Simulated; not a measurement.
Related calculations, starting from BaNaYWO6 (F-43m).

```cif
data_structure
_symmetry_space_group_name_H-M 'P 1'
_symmetry_Int_Tables_number 1
_cell_length_a 5.9493
_cell_length_b 5.9493
_cell_length_c 5.9493
_cell_angle_alpha 60.000
_cell_angle_beta 60.000
_cell_angle_gamma 60.000
_cell_volume 148.90
loop_
_atom_site_label
_atom_site_type_symbol
_atom_site_fract_x
_atom_site_fract_y
_atom_site_fract_z
_atom_site_occupancy
Na1 Na 0.25000 0.25000 0.25000 1
Ba2 Ba 0.75000 0.75000 0.75000 1
Y3 Y 0.50000 0.50000 0.50000 1
W4 W 0.00000 0.00000 0.00000 1
O5 O 0.76755 0.23245 0.23245 1
O6 O 0.23245 0.76755 0.76755 1
O7 O 0.76755 0.76755 0.23245 1
O8 O 0.23245 0.23245 0.76755 1
O9 O 0.23245 0.76755 0.23245 1
O10 O 0.76755 0.23245 0.76755 1
```

The cell and positions are those that the Materials Project relaxed with its own functionals (PBE, PBE+U or r2SCAN), kept fixed. Spin-orbit coupling is left out unless a run names it.

Gaps on one mesh (4×4×4 mesh, 621 empty bands, screening to 150 eV, PAW set soft_1 files) as the start is changed. Program: an electronic-structure code.

```
         run  U (eV)  start gap (eV)  G0W0 gap (eV)
         PBE       0           2.427          3.708
PBE+U(Y-d,2)       2           2.554          3.778
PBE+U(Y-d,8)       8           2.897          4.099
```

Fit the last column against U by a straight line and predict the withheld run, PBE+U(Y-d,5) (U = 5). How good is the prediction?

Least squares: the means are x = 3.333 and y = 3.862 eV; Σ(x − x̄)(y − ȳ) = 1.734 and Σ(x − x̄)² = 34.67, so the slope is 0.05001.

G0W0: 3.695 +0.0500 x eV, with an r.m.s. residual of 0.012 eV. It predicts 3.945 eV; the run gave 3.923 eV, a miss of −0.022 eV, 6 % of the range of the series. The prediction is good.

With all rows in place the slope between neighbours lies between +0.03522 and +0.05878, so the series is no line and its intercept is not to be trusted.

The start's gap rises by 0.06 eV per unit and the G0W0 gap by 0.05 eV, 86 % of it: G0W0 removes part of the dependence on its start, not all.

Limits: not at the basis limit; no spin-orbit coupling.

Wall times in the study that this comes from, which may hold more runs than are used here (G0W0, BaNaYWO6, 10 atoms, k-mesh 4×4×4, cutoff 420 eV, 621 empty bands, screening cutoff 150 eV, contour deformation), all on 1 × NVIDIA H100 80GB HBM3 (shared by up to 6 runs) with 2 threads of AMD EPYC 7R13 (Zen 3), shared host:

| level | runs | wall time |
| --- | --- | --- |
| PBE | 1 | 61 s |
| PBE+U | 3 | 33 to 87 s each |

[Paths, hosts, dates, memory and timing lines, banners, echoed tables and standing remarks are left out of the program output.]

[Logs are printed without paths, hosts, clocks, repeated set-up lines and the standing remarks that a program may print on its own settings, such as how far it seeks lower states.]

[Runs of the session that timed out or met a known fault of the program may be left out.]

[Cells called generated may have been cut or substituted from an entry of the Crystallography Open Database or the Materials Project.]

[Hosts, paths, dates, database ids (printed as entryN), source tags and the programs' standing remarks are cut or masked in the printed files.]
